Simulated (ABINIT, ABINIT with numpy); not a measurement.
Records of electronic-structure calculations.

```
! title: Zero-point renormalisation of the gap of SiC (Moissanite 3C) by perturbation theory
! method: DFT PBE, scalar-relativistic, plane waves, PseudoDojo norm-conserving pseudopotentials
! program: ABINIT 10.8.3 and ABINIT with numpy post-processing
! settings of one run: cutoff 41 Ha, 8×8×8 k-mesh, fixed occupations, 4×4×4 q-mesh, fine mesh 8×8×8, 14 bands, sternheimer 1, zcut 0.01 eV, froehlich correction on
! cost: 9 runs, 35 min in all on 5 MPI ranks of Intel Xeon at 2.80GHz (Skylake/Cascade Lake), shared host (the runs of this entry)
! notes: The program’s warnings: nkpt*nsppol (29) is not a multiple of nproc spkpt (5)
. The last refinement of the mesh changed the shift by +83 meV, so the sum is not converged. Without the analytic Fröhlich term at the zone centre the densest mesh gives -125 meV against -197 meV with it. The difference is the size of the analytic term on this mesh. Thermal expansion and anharmonic terms are left out, and cutoffs and meshes are modest.
! Kohn–Sham gap: 1.36 eV
! zero-point shift of the gap, 4×4×4 wavevectors: -280 meV on the mass shell, -205 meV linearised
! zero-point shift of the gap, 8×8×8 wavevectors: -197 meV on the mass shell, -174 meV linearised
! shift at 300 K, densest mesh: -220 meV
CELL_PARAMETERS angstrom
-2.17900 0.00000 2.17900
0.00000 2.17900 2.17900
-2.17900 2.17900 0.00000
ATOMIC_POSITIONS crystal
Si 0.00000 0.00000 0.00000
C 0.25000 0.25000 0.25000
```

[Launcher and loader lines and one remark on files are left out of these logs.]

[Logs are printed without paths, hosts, clocks, repeated set-up lines and the standing remarks that a program may print on its own settings, such as how far it seeks lower states.]

[Hosts, paths, dates, database ids (printed as entryN), source tags and the programs' standing remarks are cut or masked in the printed files.]
